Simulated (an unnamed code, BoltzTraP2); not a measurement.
## Ga2O3: gap and masses at several levels of theory

Which level of theory is worth its cost for the band edges of Ga2O3?

Program: the unnamed code. Level of theory: DFT PBEsol, scalar-relativistic, plane waves, PAW, in the first sound run; inputs show where later runs differ. Results are calculated unless marked as measured.

Experimental background.

“Photoelectric Studies as the Key to Understanding the Nonradiative Processes in Chromium Activated NIR Materials” (2024, pmc:11328124) reports for Ga2O3, beta, monoclinic, by diffuse reflectance, Tauc plot (solid-state synthesised powder, 1400 C in air, 300 K): band gap (optical gap, direct-transition analysis, x = 0.0) 4.6 eV [Direct-transition Tauc analysis of powder; fundamental gap is indirect, about 0.04 eV …].

For Ga2O3, beta, monoclinic (bulk crystal), “Cd acceptors in Ga2O3, an atomistic view” (2019, arxiv:1908.09569) quotes earlier work: effective mass (electron, conduction band minimum at Gamma) 0.28 m_e [literature value quoted in passing in the theory part; direction and method not stated].

## Step 1: The starting structure

The structure is monoclinic, space group C2/m (No. 12). Conventional cell: a = 12.214 Å, b = 3.037 Å, c = 5.798 Å, α = 90.00°, β = 103.83°, γ = 90.00°. Nearest to Ga lie 4 O at 1.83 to 1.86 Å. Nearest to Ga lie 6 O at 1.94 to 2.07 Å. O has 3 Ga at 1.83 to 1.94 Å nearest. Nearest to O lie 4 Ga at 1.86 to 2.07 Å. Nearest to O lie 3 Ga at 1.83 to 1.94 Å. Farther neighbours and most contacts between anions are not listed.

## Step 2: The cell as tabulated

The cell keeps its given size, so that the results do not carry the functional's error in volume. The ions relax in it.

The input, input.yaml:

```yaml
crystal:
  lattice:
    - [6.107, -1.51855, 0.0]
    - [6.107, 1.51855, 0.0]
    - [-1.385989, 0.0, 5.630009]
  atoms:
    - { symbol: Ga, position: [0.0905, 0.0905, 0.7946] }
    - { symbol: Ga, position: [0.9095, 0.9095, 0.2054] }
    - { symbol: Ga, position: [0.65866, 0.65866, 0.31402] }
    - { symbol: Ga, position: [0.34134, 0.34134, 0.68598] }
    - { symbol: O, position: [0.1645, 0.1645, 0.1098] }
    - { symbol: O, position: [0.8355, 0.8355, 0.8902] }
    - { symbol: O, position: [0.1733, 0.1733, 0.5632] }
    - { symbol: O, position: [0.8267, 0.8267, 0.4368] }
    - { symbol: O, position: [0.4959, 0.4959, 0.2566] }
    - { symbol: O, position: [0.5041, 0.5041, 0.7434] }
kpoints:
  mp_grid: { grid: [10, 10, 6] }
hamiltonian:
  xc: pbesol
scf:
  occupations: { method: gaussian, width: 0.02 }
output:
  forces: true
  stress: true
  eigenvalues: true
  populations: true
  write_density: true
  write_potential: true
  elf: true
  volumetric_format: npy
relax:
  adjacent_minimum: "off"
  f_tol: 0.001
  max_steps: 60
```

Command:

```
$ dft run input.yaml --threads 4 --pin off --max-ram 16384MiB --backend cpu --events-out ev --progress --plain --runs-dir out
```

Numbers of over 12 decimals in the logs are rounded to 6 here.

Log:

```text
[...]
- { symbol: O, position: [0.496213, 0.496213, 0.255100] }
    - { symbol: O, position: [0.503787, 0.503787, 0.744900] }
--- Löwdin populations: 10 sites ---
  site symbol       q [e]
     0     Ga     11.9796
     1     Ga     11.9796
     2     Ga     12.0062
     3     Ga     12.0062
     4      O      6.6353
     5      O      6.6353
     6      O      6.6103
     7      O      6.6103
     8      O      6.6294
     9      O      6.6294
  spilling = 0.003163 (of n_electrons = 88.000000)
[key lines of the parts left out:]
SCF converged after 3 iterations
Free energy (F): -18341.820227 eV
Fermi energy:    9.250538 eV
P = ⅓ Tr σ = 1.9145 GPa (19.145 kbar)
```

Wall time 1.7 min (4 threads of Arm Neoverse V1, shared host); peak memory 0.95 GiB; 6.8 min of CPU time.

The steps of the relaxation:

| step | energy less that of the first step (eV) | largest force component (eV/Å) |
| --- | --- | --- |
| 1 | 0.0000 | 0.1174 |
| 2 | -0.0026 | 0.0731 |
| 3 | -0.0038 | 0.0226 |
| 4 | -0.0039 | 0.0098 |
| 5 | -0.0040 | 0.0113 |
| 6 | -0.0040 | 0.0009 |
| 7 | -0.0040 | 0.0009 |

The run keeps the 4 symmetry operations that it works with, so distortions that break them were not tested.

The atoms that moved most (Å):

| atom | dx | dy | dz | length |
| --- | --- | --- | --- | --- |
| O5 | 0.027 | 0.000 | -0.001 | 0.027 |
| O6 | -0.027 | 0.000 | 0.001 | 0.027 |
| O10 | -0.006 | 0.000 | 0.008 | 0.010 |
| O9 | 0.006 | 0.000 | -0.008 | 0.010 |
| O7 | -0.004 | 0.000 | -0.009 | 0.009 |
| O8 | 0.004 | 0.000 | 0.009 | 0.009 |
| Ga1 | 0.006 | 0.000 | 0.006 | 0.008 |
| Ga2 | -0.006 | 0.000 | -0.006 | 0.008 |

Numbers from this step:

```yaml
free_energy: -18341.8202 eV
pressure: 1.915 GPa
energy_per_atom: -1834.1820 eV
volume_per_atom: 10.44 Å³/atom
vbm_k: 0.4, -0.5, -0.5
cbm_k: 0, 0, 0
gap_on_the_ground_state_mesh: 2.306 eV
direct_gap_on_the_ground_state_mesh: 2.331 eV
```

The relaxation ends 0.4 meV an atom lower, with a largest force component of 9.3e-4 eV/Å.

## Step 3: Effective masses

Central differences along 13 directions give the curvature at each extremum. Two step lengths are used, which the caption names.

The input, input.yaml:

```yaml
crystal:
  lattice:
    - [6.107, -1.51855, 0.0]
    - [6.107, 1.51855, 0.0]
    - [-1.385989, 0.0, 5.630009]
  atoms:
    - { symbol: Ga, position: [0.0910826323, 0.0910826323, 0.795580309] }
    - { symbol: Ga, position: [0.9089173677, 0.9089173677, 0.204419691] }
    - { symbol: Ga, position: [0.6588755172, 0.6588755172, 0.3142034553] }
    - { symbol: Ga, position: [0.3411244828, 0.3411244828, 0.6857965447] }
    - { symbol: O, position: [0.1666836196, 0.1666836196, 0.1096435699] }
    - { symbol: O, position: [0.8333163804, 0.8333163804, 0.8903564301] }
    - { symbol: O, position: [0.1728286643, 0.1728286643, 0.5616547945] }
    - { symbol: O, position: [0.8271713357, 0.8271713357, 0.4383452055] }
    - { symbol: O, position: [0.4962133323, 0.4962133323, 0.2550998777] }
    - { symbol: O, position: [0.5037866677, 0.5037866677, 0.7449001223] }
kpoints:
  mp_grid: { grid: [10, 10, 6] }
hamiltonian:
  xc: pbesol
scf:
  occupations: { method: gaussian, width: 0.01 }
  n_extra_bands: 16
output:
  eigenvalues: true
  eigenstates:
    kpoints:
      - [0.0, 0.0, 0.0]
      - [0.007775674, 0.007775674, -0.001764696]
      - [-0.001933478, 0.001933478, 0.0]
      - [0.0, 0.0, 0.00716835]
      - [0.004131056, 0.006865407, -0.001247829]
      - [0.006865407, 0.004131056, -0.001247829]
      - [0.005498232, 0.005498232, 0.00382096]
      - [0.005498232, 0.005498232, -0.006316617]
      [... 151 more points cut here ...]
checkpoint:
  read: start.run
  write: ck
  compress: false
  write_wavefunctions: false
  write_every: 100000
```

Log:

```text
Warning: checkpoint.read: basis.xc_grid differs: saved 2, current 1 (points along each axis for each point of the dense box; where the key is left out runs that use forces, runs that use the stress, dielectric runs by a finite field, finite-displacement phonons, runs of phonons.displacement_patterns under a GGA or a meta-GGA, phonons by method: dfpt, dielectric runs by the response, runs on support functions, runs on [...]
[...]
--- Band table (eV; the first three rows and the last of 172) ---
  k-point 0: bands = [... 40 lower, 7.4120, 7.6011, 7.8001, 8.0724, 10.4037, 13.6896, 14.7058, 14.7804, ... 12 higher]
  k-point 1: bands = [... 40 lower, 7.4299, 7.4835, 7.7400, 7.8467, 10.8932, 13.8211, 14.6320, 14.8451, ... 12 higher]
  k-point 2: bands = [... 40 lower, 7.4359, 7.4881, 7.5685, 7.8030, 11.8503, 13.6772, 14.5990, 15.0270, ... 12 higher]
  k-point 171: bands = [... 40 lower, 7.4290, 7.4945, 7.5089, 8.0809, 13.2123, 13.3135, 14.2715, 14.5573, ... 12 higher]
[key lines of the parts left out:]
SCF converged after 6 iterations
Free energy (F): -18341.820251 eV
Fermi energy:    9.250450 eV
```

It took 23 s on 4 threads; peak memory 0.96 GiB; 92 s of CPU time.

This step gave:

| Property | Result |
| --- | --- |
| free energy | -18341.8203 eV |
| gap | 2.303 eV |
| least direct gap at the extrema | 2.331 eV |

Principal masses from central differences at 0.008 and 0.03 1/Å; none where several bands meet, where no mass tensor could be fitted or where the gap at the point is too small for a parabola. Band extrema:

| band | point | k1 | k2 | k3 | valleys in the zone | degeneracy | E - E_VBM (eV) | direct gap there (eV) | m1 (m_e) | m2 (m_e) | m3 (m_e) | DOS mass of one valley (m_e) | conductivity mass (m_e) | non-parabolicity (1/eV) |
| --- | --- | --- | --- | --- | --- | --- | --- | --- | --- | --- | --- | --- | --- | --- |
| conduction | Γ | 0 | 0 | 0 | 1 | 1 | 2.303 | 2.331 | 0.224 | 0.233 | 0.245 | 0.234 | 0.233 | - |
| valence | (-0.55,-0.45,0.5) | 0.4492 | -0.4477 | 0.4989 | 2 | 1 | 0 | 5.418 | 2.96 | 3.12 | 4.24 | 3.4 | 3.36 | - |
| valence | Γ | 0 | 0 | 0 | 1 | 1 | -0.0283 | 2.331 | - | - | - | - | - | - |

The refined gap is 2.303 eV, 4 meV under the value on the ground-state mesh, which misses an extremum.

## Step 4: Ground state, PBE with spin–orbit coupling

This step: DFT PBE, spin-orbit coupling, plane waves, PAW (unnamed code).

input.yaml, the sections that differ from step 3:

```yaml
hamiltonian:
  xc: pbe
  pseudopotentials: { kind: paw_fr }
scf:
  occupations: { method: gaussian, width: 0.01 }
output:
  forces: true
  stress: true
  eigenvalues: true
  populations: true
magnetization:
  noncollinear: true
  spin_orbit: true
# crystal, kpoints: as in step 3
# checkpoint: removed
```

Log:

```text
[...]
non-collinear run that drives no moment, with spin-orbit: no starting moment large enough to seed its density (crystal.atoms[].spin), no starting occupations that ask for one, no magnetisation constraint and no magnetic field, so the semilocal B_xc is pinned to zero
Crystal: 10 atoms, lattice volume = 104.423 Å³
[...]
--- Löwdin populations: 10 sites ---
  site symbol       q [e]
     0     Ga     11.9508
     1     Ga     11.9508
     2     Ga     11.9745
     3     Ga     11.9745
     4      O      6.6567
     5      O      6.6567
     6      O      6.6321
     7      O      6.6321
     8      O      6.6506
     9      O      6.6506
  spilling = 0.003076 (of n_electrons = 88.000000)
[key lines of the parts left out:]
SCF converged after 10 iterations
Magnetization: |M| = 0.0000 μB,  M = (+0.0000, +0.0000, +0.0000) μB
Free energy (F): -18540.309031 eV
Fermi energy:    9.436911 eV
P = ⅓ Tr σ = 8.9560 GPa (89.560 kbar)
```

The job ended after 2.6 min (4 threads; peak memory 2.9 GiB).

Numbers from this step:

```yaml
free_energy: -18540.3090 eV
pressure: 8.956 GPa
energy_per_atom: -1854.0309 eV
gap_on_the_ground_state_mesh: 2.405 eV
direct_gap_on_the_ground_state_mesh: 2.432 eV
```

At this level the gap is 2.41 eV on the k-mesh of the self-consistent run, which can miss the band edges.

## Step 5: Effective masses, PBE with spin–orbit coupling

Edit input.yaml of step 4 so:

```diff
@@ -23,7 +23,16 @@
   occupations: { method: gaussian, width: 0.01 }
+  n_extra_bands: 32
 output:
-  forces: true
-  stress: true
   eigenvalues: true
-  populations: true
+  eigenstates:
+    kpoints:
+      - [0.0, 0.0, 0.0]
+      - [0.007775674, 0.007775674, -0.001764696]
+      - [-0.001933478, 0.001933478, 0.0]
+      - [0.0, 0.0, 0.00716835]
+      - [0.004131056, 0.006865407, -0.001247829]
+      - [0.006865407, 0.004131056, -0.001247829]
+      - [0.005498232, 0.005498232, 0.00382096]
+      - [0.005498232, 0.005498232, -0.006316617]
+      [... 151 more points cut here ...]
 magnetization:
@@ -31 +40,7 @@
   spin_orbit: true
+checkpoint:
+  read: start.run
+  write: ck
+  compress: false
+  write_wavefunctions: false
+  write_every: 100000
```

Log:

```text
[...]
Crystal: 10 atoms, lattice volume = 104.423 Å³
Basis set: ecut = 420 eV, 2037 PW (Γ), FFT grids on a1−a2, a2, a3
Bands: 120, of which v1, the nominal top of the filled ones, is band 88 counted from 1 (87 counted from 0)
Symmetry: 4 space group operations + 4 with time reversal
[...]
k-points: 172 of 600
[...]
k-point 0: bands = [... 84 lower, 7.9444, 7.9444, 8.2079, 8.2079, 10.6395, 10.6395, 13.9292, 13.9292, ... 28 higher]
  k-point 1: bands = [... 84 lower, 7.8845, 7.8845, 7.9901, 7.9901, 11.1199, 11.1199, 14.0579, 14.0579, ... 28 higher]
  k-point 2: bands = [... 84 lower, 7.7164, 7.7164, 7.9466, 7.9466, 12.0714, 12.0714, 13.9035, 13.9035, ... 28 higher]
  k-point 171: bands = [... 84 lower, 7.6547, 7.6547, 8.2183, 8.2183, 13.4294, 13.4294, 13.5484, 13.5484, ... 28 higher]
[key lines of the parts left out:]
SCF converged after 2 iterations
Magnetization: |M| = 0.0000 μB,  M = (+0.0000, +0.0000, +0.0000) μB
Free energy (F): -18540.309050 eV
Fermi energy:    9.436906 eV
```

Wall time 5 min (4 threads); peak memory 3.1 GiB; 20 min of CPU time.

Numbers from this step:

```yaml
gap: 2.402 eV
valence_splittings: 0.5393, 0.6019 eV below the top, at the valence-band maximum
least_direct_gap_at_the_extrema: 2.432 eV
```

Principal masses from central differences at 0.008 and 0.03 1/Å; none where several bands meet, where no mass tensor could be fitted or where the gap at the point is too small for a parabola. Band extrema:

| band | point | k1 | k2 | k3 | valleys in the zone | degeneracy | E - E_VBM (eV) | direct gap there (eV) | m1 (m_e) | m2 (m_e) | m3 (m_e) | DOS mass of one valley (m_e) | conductivity mass (m_e) | non-parabolicity (1/eV) |
| --- | --- | --- | --- | --- | --- | --- | --- | --- | --- | --- | --- | --- | --- | --- |
| conduction | Γ | 0 | 0 | 0 | 1 | 2 | 2.402 | 2.432 | 0.23 | 0.24 | 0.25 | 0.24 | 0.24 | - |
| valence | (-0.55,-0.45,0.5) | 0.4491 | -0.4478 | 0.4996 | 2 | 2 | 0 | 5.495 | 3 | 3.18 | 4.28 | 3.44 | 3.4 | - |
| valence | Γ | 0 | 0 | 0 | 1 | 2 | -0.0299 | 2.432 | - | - | - | - | - | - |

The gap goes from 2.30 eV at the first level to 2.40 eV.

## Step 6: Ground state, BLYP

This step: DFT BLYP, scalar-relativistic, plane waves, PAW (unnamed code).

input.yaml, the sections that differ from step 5:

```yaml
hamiltonian:
  xc: blyp
scf:
  occupations: { method: gaussian, width: 0.01 }
output:
  forces: true
  stress: true
  eigenvalues: true
  populations: true
# crystal, kpoints: as in step 5
# magnetization: removed
# checkpoint: removed
```

Log:

```text
[...]
Crystal: 10 atoms, lattice volume = 104.423 Å³
Basis set: ecut = 420 eV, 2037 PW (Γ), FFT grids on a1−a2, a2, a3, exchange–correlation on 48×90×80 points (8 copies of the dense FFT grid, shifted against one another)
Bands: 54, of which v1, the nominal top of the filled ones, is band 44 counted from 1 (43 counted from 0)
Symmetry: 4 space group operations
[...]
k-point 171: bands = [... 40 lower, 7.8874, 7.9545, 7.9552, 8.5152, 13.7525, 13.9098, 14.8609, 15.0821, ... 6 higher]
--- Löwdin populations: 10 sites ---
  site symbol       q [e]
     0     Ga     11.9353
     1     Ga     11.9353
     2     Ga     11.9556
     3     Ga     11.9556
     4      O      6.6698
     5      O      6.6698
     6      O      6.6452
     7      O      6.6452
     8      O      6.6630
     9      O      6.6630
  spilling = 0.002980 (of n_electrons = 88.000000)
[key lines of the parts left out:]
SCF converged after 8 iterations
Free energy (F): -18590.699941 eV
Fermi energy:    9.782038 eV
P = ⅓ Tr σ = 13.9637 GPa (139.637 kbar)
```

Elapsed: 20 s, on 4 threads; peak memory 0.9 GiB.

This step gave:

| Quantity | Value |
| --- | --- |
| free energy | -18590.6999 eV |
| pressure | 13.96 GPa |
| energy per atom | -1859.0700 eV |
| gap on the ground-state mesh | 2.501 eV |
| direct gap on the ground-state mesh | 2.533 eV |

For the gap on the ground-state mesh, step 4 gave 2.41 eV; this run, with BLYP and no spin-orbit, gives 2.50 eV.

## Step 7: Curvature at the band edges, BLYP

The geometry of step 3 again, with the functional changed.

Edit input.yaml of step 6 so:

```diff
@@ -22,6 +22,21 @@
   occupations: { method: gaussian, width: 0.01 }
+  n_extra_bands: 16
 output:
-  forces: true
-  stress: true
   eigenvalues: true
-  populations: true
+  eigenstates:
+    kpoints:
+      - [0.0, 0.0, 0.0]
+      - [0.007775674, 0.007775674, -0.001764696]
+      - [-0.001933478, 0.001933478, 0.0]
+      - [0.0, 0.0, 0.00716835]
+      - [0.004131056, 0.006865407, -0.001247829]
+      - [0.006865407, 0.004131056, -0.001247829]
+      - [0.005498232, 0.005498232, 0.00382096]
+      - [0.005498232, 0.005498232, -0.006316617]
+      [... 151 more points cut here ...]
+checkpoint:
+  read: start.run
+  write: ck
+  compress: false
+  write_wavefunctions: false
+  write_every: 100000
```

Total energies of two functionals don't compare.

Log:

```text
[...]
Crystal: 10 atoms, lattice volume = 104.423 Å³
Basis set: ecut = 420 eV, 2037 PW (Γ), FFT grids on a1−a2, a2, a3, exchange–correlation on 48×90×80 points (8 copies of the dense FFT grid, shifted against one another)
Bands: 60, of which v1, the nominal top of the filled ones, is band 44 counted from 1 (43 counted from 0)
Symmetry: 4 space group operations
[...]
k-points: 172 of 600
[...]
--- Band table (eV; the first three rows and the last of 172) ---
  k-point 0: bands = [... 40 lower, 7.8691, 8.0482, 8.2510, 8.5000, 11.0327, 14.2522, 15.2971, 15.3802, ... 12 higher]
  k-point 1: bands = [... 40 lower, 7.8857, 7.9440, 8.1884, 8.2947, 11.4989, 14.3814, 15.1582, 15.4831, ... 12 higher]
  k-point 2: bands = [... 40 lower, 7.8902, 7.9459, 8.0263, 8.2529, 12.4343, 14.2363, 15.1238, 15.6377, ... 12 higher]
  k-point 171: bands = [... 40 lower, 7.8874, 7.9545, 7.9552, 8.5152, 13.7525, 13.9098, 14.8609, 15.0821, ... 12 higher]
[key lines of the parts left out:]
SCF converged after 2 iterations
Free energy (F): -18590.699941 eV
Fermi energy:    9.782041 eV
```

It took 20 s on 4 threads; peak memory 0.97 GiB.

This step gave:

```yaml
gap: 2.498 eV
least_direct_gap_at_the_extrema: 2.533 eV
```

Principal masses from central differences at 0.008 and 0.03 1/Å; none where several bands meet, where no mass tensor could be fitted or where the gap at the point is too small for a parabola. Band extrema:

| band | point | k1 | k2 | k3 | valleys in the zone | degeneracy | E - E_VBM (eV) | direct gap there (eV) | m1 (m_e) | m2 (m_e) | m3 (m_e) | DOS mass of one valley (m_e) | conductivity mass (m_e) | non-parabolicity (1/eV) |
| --- | --- | --- | --- | --- | --- | --- | --- | --- | --- | --- | --- | --- | --- | --- |
| conduction | Γ | 0 | 0 | 0 | 1 | 1 | 2.498 | 2.533 | 0.24 | 0.25 | 0.258 | 0.249 | 0.249 | - |
| valence | (-0.55,-0.45,0.5) | 0.449 | -0.4476 | -0.4996 | 2 | 1 | 0 | 5.517 | 3.06 | 3.22 | 4.34 | 3.5 | 3.46 | - |
| valence | Γ | 0 | 0 | 0 | 1 | 1 | -0.0348 | 2.533 | - | - | - | - | - | - |

The gap goes from 2.30 eV at the first level to 2.50 eV.

## Step 8: Ground state, r2SCAN

The same cell under r2SCAN, with the cutoff that its files recommend.

This step: DFT r2SCAN, scalar-relativistic, plane waves, PAW (unnamed code).

input.yaml, the sections that differ from step 7:

```yaml
hamiltonian:
  xc: r2scan
scf:
  occupations: { method: gaussian, width: 0.01 }
output:
  forces: true
  stress: true
  eigenvalues: true
  populations: true
# crystal, kpoints: as in step 7
# checkpoint: removed
```

Log:

```text
[...]
Crystal: 10 atoms, lattice volume = 104.423 Å³
Basis set: ecut = 500 eV, 2661 PW (Γ), FFT grids on a1−a2, a2, a3, exchange–correlation on 96×192×180 points (64 copies of the dense FFT grid, shifted against one another)
Bands: 54, of which v1, the nominal top of the filled ones, is band 44 counted from 1 (43 counted from 0)
Symmetry: 4 space group operations
[...]
k-point 171: bands = [... 40 lower, 7.1395, 7.1970, 7.2051, 7.7646, 13.6726, 13.7763, 14.8065, 15.1070, ... 6 higher]
--- Löwdin populations: 10 sites ---
  site symbol       q [e]
     0     Ga     11.8877
     1     Ga     11.8877
     2     Ga     11.8979
     3     Ga     11.8979
     4      O      6.6998
     5      O      6.6998
     6      O      6.6784
     7      O      6.6784
     8      O      6.6915
     9      O      6.6915
  spilling = 0.003287 (of n_electrons = 88.000000)
[key lines of the parts left out:]
SCF converged after 8 iterations
Free energy (F): -18577.837595 eV
Fermi energy:    9.311035 eV
P = ⅓ Tr σ = 0.6584 GPa (6.584 kbar)
```

Elapsed: 45 s, on 4 threads; peak memory 1.2 GiB; 2.9 min of CPU time.

Numbers from this step:

```
free energy                         : -18577.8376 eV
pressure                            : 0.6584 GPa
energy per atom                     : -1857.7838 eV
gap on the ground-state mesh        : 3.061 eV
direct gap on the ground-state mesh : 3.092 eV
```

Against step 6 (now r2SCAN and cutoff 500 eV), the gap on the ground-state mesh goes from 2.50 to 3.06 eV, the pressure goes from 14.0 GPa to 0.658 GPa and the direct gap on the ground-state mesh goes from 2.53 eV to 3.09 eV.

(Part 1 of 2 ends here.)

[Launcher and loader lines and one remark on files are left out of these logs.]

[Logs are printed without paths, hosts, clocks, repeated set-up lines and the standing remarks that a program may print on its own settings, such as how far it seeks lower states.]

[Hosts, paths, dates, database ids (printed as entryN), source tags and the programs' standing remarks are cut or masked in the printed files.]
